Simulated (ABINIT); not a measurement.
# TePb (Fm-3m): G0W0 in ABINIT against the exchange cutoff

Wanted: the cheapest exchange cutoff that holds the gap of TePb (Fm-3m).

Main program and level: ABINIT 10.8.3; PBE and many-body steps on it, plane waves.

## (1) Set-up

The structure is cubic, space group Fm-3m (No. 225). Conventional cell: a = 6.462 Å, b = 6.462 Å, c = 6.462 Å, α = 90.00°, β = 90.00°, γ = 90.00°. Te has 6 Pb at 3.23 Å nearest. Nearest to Pb lie 6 Te at 3.23 Å. Farther neighbours and most contacts between anions are not listed.

The cell and positions come from the Crystallography Open Database and are kept as given unless a step says otherwise. Spin-orbit coupling is left out unless a step names it.

## (2) Screening, 4×4×4 mesh, 124 bands, screening to 163.3 eV

This step: ABINIT 10.8.3; RPA screening on PBE, plane waves, norm-conserving pseudopotentials.

The RPA dielectric matrix is built and inverted for each q.

Input file run.abi:

```
acell 3*1.0 Angstrom
rprim 
  -0.000000000000 3.231000000000 3.231000000000
  3.231000000000 0.000000000000 3.231000000000
  3.231000000000 3.231000000000 0.000000000000
ntypat 2
znucl 52 82
natom 2
typat 1 2
xred 
  0.500000000000 0.500000000000 0.500000000000
  0.000000000000 -0.000000000000 -0.000000000000
pp_dirpath "pseudos"
pseudos "Te.upf, Pb.upf"
ecut 34
ngkpt 4 4 4
nshiftk 1
shiftk 0 0 0
kptopt 1
chksymbreak 0
istwfk *1
occopt 1
irdwfk 1
optdriver 3
nband 124
ecuteps 6
inclvkb 2
awtr 1
symchi 1
indata_prefix "in"
outdata_prefix "out"
tmpdata_prefix "tmp"
```

On the command line:

```console
$ OMP_NUM_THREADS=1 mpirun -n 8 abinit run.abi > log
```

What it wrote:

```text
.Version 10.8.3 of ABINIT. v10.8.2 released Aug 2026.

 Symmetries : space group Fm -3 m (#225); Bravais cF (face-center cubic)
[... echo of the input left out ...]
== DATASET  1 ==================================================================
-   mpi_nproc: 8, omp_nthreads: 1 (-1 if OMP is not activated)

--- !DatasetInfo
iteration_state: {dtset: 1, }
dimensions: {natom: 2, nkpt: 8, mband: 124, nsppol: 1, nspinor: 1, nspden: 1, mpw: 4338, }
cutoff_energies: {ecut:  34.0, pawecutdg:  -1.0, }
electrons: {nelect:   3.00000000E+01, charge:   0.00000000E+00, occopt:   1.00000000E+00, tsmear:   1.00000000E-02, }

 SCREENING: Calculation of the susceptibility and dielectric matrices

 Based on a program developped by R.W. Godby, V. Olevano, G. Onida, and L. Reining.
 Incorporated in ABINIT by V. Olevano, G.-M. Rignanese, and M. Torrent.
.Using double precision arithmetic ; gwpc =  8

[... cell and pseudopotentials left out ...]
--------------------------------------------------------------------------------

 ==== K-mesh for the wavefunctions ====
 Number of points in the irreducible wedge :     8
[... list of points left out ...]
 Together with 48 symmetry operations and time-reversal symmetry
 yields    64 points in the full Brillouin Zone.

 ==== Q-mesh for the screening function ====
 Number of points in the irreducible wedge :     8
[... list of points left out ...]
 Together with 48 symmetry operations and time-reversal symmetry
 yields    64 points in the full Brillouin Zone.

 setmesh: FFT mesh size selected  =    36x   36x   36
          total number of points  =        46656

 vcoul_init : cutoff-mode = AUXILIARY_FUNCTION
 q-points for optical limit:   1
     1)      0.000010    0.000020    0.000030

- screening: taking advantage of time-reversal symmetry
- Maximum band index for partially occupied states nbvw = 15
- Remaining bands to be divided among processors   nbcw = 109
- Number of bands treated by each node ~13

 Number of electrons calculated from density =   30.0000; Expected =   30.0000
 average of density, n =  0.065900
 r_s =    1.5358
 omega_plasma =   24.7627 [eV]

 calculating chi0 at frequencies [eV] :
  1    0.000000E+00    0.000000E+00
  2    0.000000E+00    2.476267E+01

--------------------------------------------------------------------------------
  q-point number  1        q = ( 0.000000, 0.000000, 0.000000) [r.l.u.]
--------------------------------------------------------------------------------
[... chi0 elements left out ...]
 For q-point:  0.000010 0.000020 0.000030
  dielectric constant =  38.6618
  dielectric constant without local fields =  41.7314

  Average fulfillment of the sum rule on Im[epsilon] for q-point    1 :     87.15  [%]
[... wings left out ...]
  q-point number  2        q = ( 0.250000, 0.000000, 0.000000) [r.l.u.]
--------------------------------------------------------------------------------
[... chi0 elements left out ...]
  Average fulfillment of the sum rule on Im[epsilon] for q-point    2 :    114.18  [%]

 [... 6 further q-points ...]
```

Wall time 96 s (8 MPI ranks of Arm Neoverse N1, shared host); peak memory 2.3 GiB.

Numbers from this step:

- ε∞ with local fields, on this mesh, along the program's q direction: 38.66
- the same without local fields: 41.73
- plasma frequency: 24.76 eV
- plane waves in the screening matrix: 331

Local fields lower ε∞ by 7 %.

## (3) 3.4 Ha

This step: G0W0 on PBE, plane waves, norm-conserving pseudopotentials.

Edit run.abi of step 2 so:

```diff
@@ -23,8 +23,17 @@
 irdwfk 1
-optdriver 3
+optdriver 4
 nband 124
+gwcalctyp 0
+ecutsigx 3.4
+symsigma 1
+nkptgw 2
+kptgw 
+  0.5000000000 0.0000000000 0.0000000000
+  0.0000000000 0.0000000000 0.0000000000
+bdgw 
+  13 18
+  13 18
 ecuteps 6
-inclvkb 2
-awtr 1
-symchi 1
+irdscr 1
+ppmodel 1
 indata_prefix "in"
```

What it wrote:

```text
.Version 10.8.3 of ABINIT. v10.8.2 released Aug 2026.

 Symmetries : space group Fm -3 m (#225); Bravais cF (face-center cubic)
[... echo of the input left out ...]
== DATASET  1 ==================================================================
-   mpi_nproc: 8, omp_nthreads: 1 (-1 if OMP is not activated)

--- !DatasetInfo
iteration_state: {dtset: 1, }
dimensions: {natom: 2, nkpt: 8, mband: 124, nsppol: 1, nspinor: 1, nspden: 1, mpw: 4338, }
cutoff_energies: {ecut:  34.0, pawecutdg:  -1.0, }
electrons: {nelect:   3.00000000E+01, charge:   0.00000000E+00, occopt:   1.00000000E+00, tsmear:   1.00000000E-02, }

 SIGMA: Calculation of the GW corrections

 Based on a program developped by R.W. Godby, V. Olevano, G. Onida, and L. Reining.
 Incorporated in ABINIT by V. Olevano, G.-M. Rignanese, and M. Torrent.
.Using double precision arithmetic ; gwpc =  8

[... cell and pseudopotentials left out ...]
--------------------------------------------------------------------------------

 ==== K-mesh for the wavefunctions ====
 Number of points in the irreducible wedge :     8
[... list of points left out ...]
 Together with 48 symmetry operations and time-reversal symmetry
 yields    64 points in the full Brillouin Zone.

 ==== Q-mesh for screening function ====
 Number of points in the irreducible wedge :     8
[... list of points left out ...]
 Together with 48 symmetry operations and time-reversal symmetry
 yields    64 points in the full Brillouin Zone.

 vcoul_init : cutoff-mode = AUXILIARY_FUNCTION
 q-points for optical limit:   1
     1)      0.000010    0.000020    0.000030
 setmesh: FFT mesh size selected  =    30x   30x   30
          total number of points  =        27000

 Number of electrons calculated from density =   30.0000; Expected =   30.0000
 average of density, n =  0.065900
 r_s =    1.5358
 omega_plasma =   24.7627 [eV]

 === KS Band Gaps ===
  >>>> For spin  1
   Minimum direct gap =   0.7358 [eV], located at k-point      :   0.5000  0.0000  0.0000
   Fundamental gap    =   0.7358 [eV], Top of valence bands at :   0.5000  0.0000  0.0000
                                       Bottom of conduction at :   0.5000  0.0000  0.0000
 SIGMA fundamental parameters:
 PLASMON POLE MODEL  1
 number of plane-waves for SigmaX                  137
 number of plane-waves for SigmaC and W            137
 number of plane-waves for wavefunctions          4285
 number of bands                                   124
 number of independent spin polarizations            1
 number of spinorial components                      1
 number of k-points in IBZ                           8
 number of q-points in IBZ                           8
 number of symmetry operations                      48
 number of k-points in BZ                           64
 number of q-points in BZ                           64
 number of frequencies for dSigma/dE                 9
 frequency step for dSigma/dE [eV]                0.25
 number of omega for Sigma on real axis              0
 max omega for Sigma on real axis  [eV]           0.00
 zcut for avoiding poles [eV]                     0.10

 EPSILON^-1 parameters (SCR file):
 dimension of the eps^-1 matrix on file            331
 dimension of the eps^-1 matrix used               137
 number of plane-waves for wavefunctions          4285
 number of bands                                   124
 number of q-points in IBZ                           8
 number of frequencies                               2
 number of real frequencies                          1
 number of imag frequencies                          1

 matrix elements of self-energy operator (all in [eV])

 Perturbative Calculation

--- !SelfEnergy_ee
iteration_state: {dtset: 1, }
kpoint     : [   0.500,    0.000,    0.000, ]
spin       : 1
KS_gap     :    0.736
QP_gap     :    0.900
Delta_QP_KS:    0.164
data: !SigmaeeData |
     Band     E0 <VxcDFT>   SigX SigC(E0)      Z dSigC/dE  Sig(E)    E-E0       E
       13   3.289 -11.806 -13.872   1.632   0.784  -0.275 -12.146  -0.340   2.949
       14   3.289 -11.806 -13.872   1.632   0.784  -0.275 -12.146  -0.340   2.949
       15   4.179 -12.163 -13.143   0.801   0.793  -0.262 -12.304  -0.141   4.037
       16   4.915  -9.781  -6.706  -3.047   0.802  -0.247  -9.758   0.023   4.937
       17   5.451 -10.045  -7.295  -2.925   0.799  -0.251 -10.185  -0.140   5.311
       18   5.451 -10.045  -7.295  -2.925   0.799  -0.251 -10.185  -0.140   5.311

--- !SelfEnergy_ee
iteration_state: {dtset: 1, }
kpoint     : [   0.000,    0.000,    0.000, ]
spin       : 1
KS_gap     :    5.441
QP_gap     :    5.861
Delta_QP_KS:    0.420
data: !SigmaeeData |
     Band     E0 <VxcDFT>   SigX SigC(E0)      Z dSigC/dE  Sig(E)    E-E0       E
[...]
16   8.279 -10.803  -7.000  -3.956   0.783  -0.278 -10.923  -0.120   8.159
       17   8.279 -10.803  -7.000  -3.956   0.783  -0.278 -10.923  -0.120   8.159
       18   8.279 -10.803  -7.000  -3.956   0.783  -0.278 -10.923  -0.120   8.159

== END DATASET(S) ==============================================================
================================================================================

 -outvars: echo values of variables after computation  --------
           etotal      0.0000000000E+00
            nband         124
             nkpt           8
          spgroup         225
 [... the other variables as echoed above ...]

 Calculation completed.
```

Elapsed: 8.8 s, on 8 MPI ranks; peak memory 1.1 GiB; 69 s of CPU time.

This step gave:

| Quantity | Value |
| --- | --- |
| G0W0 gap on the points computed | 0.9000 eV |
| starting gap on the mesh | 0.7358 eV |
| k of the valence top | 0.5, 0, 0 |
| k of the conduction bottom | 0.5, 0, 0 |
| Z at the valence top | 0.793 |
| Z at the conduction bottom | 0.802 |
| least direct G0W0 gap on the computed points | 0.9000 eV |

## (4) 6.8 Ha

Edit run.abi of step 3 so:

```diff
@@ -26,3 +26,3 @@
 gwcalctyp 0
-ecutsigx 3.4
+ecutsigx 6.8
 symsigma 1
```

What it wrote:

```text
.Version 10.8.3 of ABINIT. v10.8.2 released Aug 2026.

 Symmetries : space group Fm -3 m (#225); Bravais cF (face-center cubic)
[... echo of the input left out ...]
== DATASET  1 ==================================================================
-   mpi_nproc: 8, omp_nthreads: 1 (-1 if OMP is not activated)

--- !DatasetInfo
iteration_state: {dtset: 1, }
dimensions: {natom: 2, nkpt: 8, mband: 124, nsppol: 1, nspinor: 1, nspden: 1, mpw: 4338, }
cutoff_energies: {ecut:  34.0, pawecutdg:  -1.0, }
electrons: {nelect:   3.00000000E+01, charge:   0.00000000E+00, occopt:   1.00000000E+00, tsmear:   1.00000000E-02, }

 SIGMA: Calculation of the GW corrections

 Based on a program developped by R.W. Godby, V. Olevano, G. Onida, and L. Reining.
 Incorporated in ABINIT by V. Olevano, G.-M. Rignanese, and M. Torrent.
.Using double precision arithmetic ; gwpc =  8

[... cell and pseudopotentials left out ...]
--------------------------------------------------------------------------------

 ==== K-mesh for the wavefunctions ====
 Number of points in the irreducible wedge :     8
[... list of points left out ...]
 Together with 48 symmetry operations and time-reversal symmetry
 yields    64 points in the full Brillouin Zone.

 ==== Q-mesh for screening function ====
 Number of points in the irreducible wedge :     8
[... list of points left out ...]
 Together with 48 symmetry operations and time-reversal symmetry
 yields    64 points in the full Brillouin Zone.

 vcoul_init : cutoff-mode = AUXILIARY_FUNCTION
 q-points for optical limit:   1
     1)      0.000010    0.000020    0.000030
 setmesh: FFT mesh size selected  =    36x   36x   36
          total number of points  =        46656

 Number of electrons calculated from density =   30.0000; Expected =   30.0000
[...]
number of omega for Sigma on real axis              0
 max omega for Sigma on real axis  [eV]           0.00
 zcut for avoiding poles [eV]                     0.10

 EPSILON^-1 parameters (SCR file):
 dimension of the eps^-1 matrix on file            331
 dimension of the eps^-1 matrix used               331
 number of plane-waves for wavefunctions          4285
 number of bands                                   124
 number of q-points in IBZ                           8
 number of frequencies                               2
 number of real frequencies                          1
 number of imag frequencies                          1

 matrix elements of self-energy operator (all in [eV])

 Perturbative Calculation

--- !SelfEnergy_ee
iteration_state: {dtset: 1, }
kpoint     : [   0.500,    0.000,    0.000, ]
spin       : 1
KS_gap     :    0.736
QP_gap     :    1.054
Delta_QP_KS:    0.318
data: !SigmaeeData |
     Band     E0 <VxcDFT>   SigX SigC(E0)      Z dSigC/dE  Sig(E)    E-E0       E
       13   3.289 -11.806 -14.199   1.596   0.784  -0.276 -12.430  -0.624   2.666
       14   3.289 -11.806 -14.199   1.596   0.784  -0.276 -12.430  -0.624   2.666
       15   4.179 -12.163 -13.653   0.754   0.792  -0.263 -12.746  -0.583   3.596
[...]
--- !SelfEnergy_ee
iteration_state: {dtset: 1, }
kpoint     : [   0.000,    0.000,    0.000, ]
spin       : 1
KS_gap     :    5.441
QP_gap     :    5.875
Delta_QP_KS:    0.434
data: !SigmaeeData |
     Band     E0 <VxcDFT>   SigX SigC(E0)      Z dSigC/dE  Sig(E)    E-E0       E
[...]
17   8.279 -10.803  -7.277  -3.970   0.782  -0.279 -11.151  -0.348   7.932
       18   8.279 -10.803  -7.277  -3.970   0.782  -0.279 -11.151  -0.348   7.932

== END DATASET(S) ==============================================================
================================================================================

 -outvars: echo values of variables after computation  --------
           etotal      0.0000000000E+00
            nband         124
             nkpt           8
          spgroup         225
 [... the other variables as echoed above ...]

 Calculation completed.
```

The job ended after 24 s (8 MPI ranks; peak memory 2.1 GiB).

Numbers from this step:

```yaml
g0w0_gap_on_the_points_computed: 1.054 eV
starting_gap_on_the_mesh: 0.7358 eV
k_of_the_valence_top: 0.5, 0, 0
k_of_the_conduction_bottom: 0.5, 0, 0
z_at_the_valence_top: 0.792
z_at_the_conduction_bottom: 0.801
least_direct_g0w0_gap_on_the_computed_points: 1.054 eV
```

## (5) 13.6 Ha

The self-energy is evaluated for the states that the input lists, and the levels follow from it, in one-shot runs by the linearised quasiparticle equation.

Edit run.abi of step 4 so:

```diff
@@ -26,3 +26,3 @@
 gwcalctyp 0
-ecutsigx 6.8
+ecutsigx 13.6
 symsigma 1
```

What it wrote:

```text
.Version 10.8.3 of ABINIT. v10.8.2 released Aug 2026.

 Symmetries : space group Fm -3 m (#225); Bravais cF (face-center cubic)
[... echo of the input left out ...]
== DATASET  1 ==================================================================
-   mpi_nproc: 8, omp_nthreads: 1 (-1 if OMP is not activated)

--- !DatasetInfo
iteration_state: {dtset: 1, }
dimensions: {natom: 2, nkpt: 8, mband: 124, nsppol: 1, nspinor: 1, nspden: 1, mpw: 4338, }
cutoff_energies: {ecut:  34.0, pawecutdg:  -1.0, }
[...]
Band     E0 <VxcDFT>   SigX SigC(E0)      Z dSigC/dE  Sig(E)    E-E0       E
[...]
17   8.279 -10.803  -7.338  -3.970   0.782  -0.279 -11.198  -0.395   7.884
       18   8.279 -10.803  -7.338  -3.970   0.782  -0.279 -11.198  -0.395   7.884

== END DATASET(S) ==============================================================
================================================================================

 -outvars: echo values of variables after computation  --------
           etotal      0.0000000000E+00
            nband         124
             nkpt           8
          spgroup         225
 [... the other variables as echoed above ...]

 Calculation completed.
```

Wall time 25 s (8 MPI ranks); peak memory 2.1 GiB; 3.3 min of CPU time.

This step gave:

- G0W0 gap on the points computed: 1.077 eV
- starting gap on the mesh: 0.7358 eV
- k of the valence top: 0.5, 0, 0
- k of the conduction bottom: 0.5, 0, 0
- least direct G0W0 gap on the computed points: 1.077 eV

The gap on the mesh goes from 0.74 eV to 1.08 eV, a correction of +0.34 eV.

(Part 1 of 2 ends here.)

[Paths, hosts, dates, memory and timing lines, banners, echoed tables and standing remarks are left out of the program output.]

[Logs are printed without paths, hosts, clocks, repeated set-up lines and the standing remarks that a program may print on its own settings, such as how far it seeks lower states.]

[Runs of the session that timed out or met a known fault of the program may be left out.]

[Hosts, paths, dates, database ids (printed as entryN), source tags and the programs' standing remarks are cut or masked in the printed files.]

[G0W0 gaps are taken among the corrected bands and points alone; a level outside them can change the order at an edge.]

[Where the unnamed code stands beside ABINIT at settings called matched, ABINIT's density can come from a denser mesh and the files from another edition; pairs whose starting gaps differed by over 0.03 eV were left out, so agreement reads better than it is.]
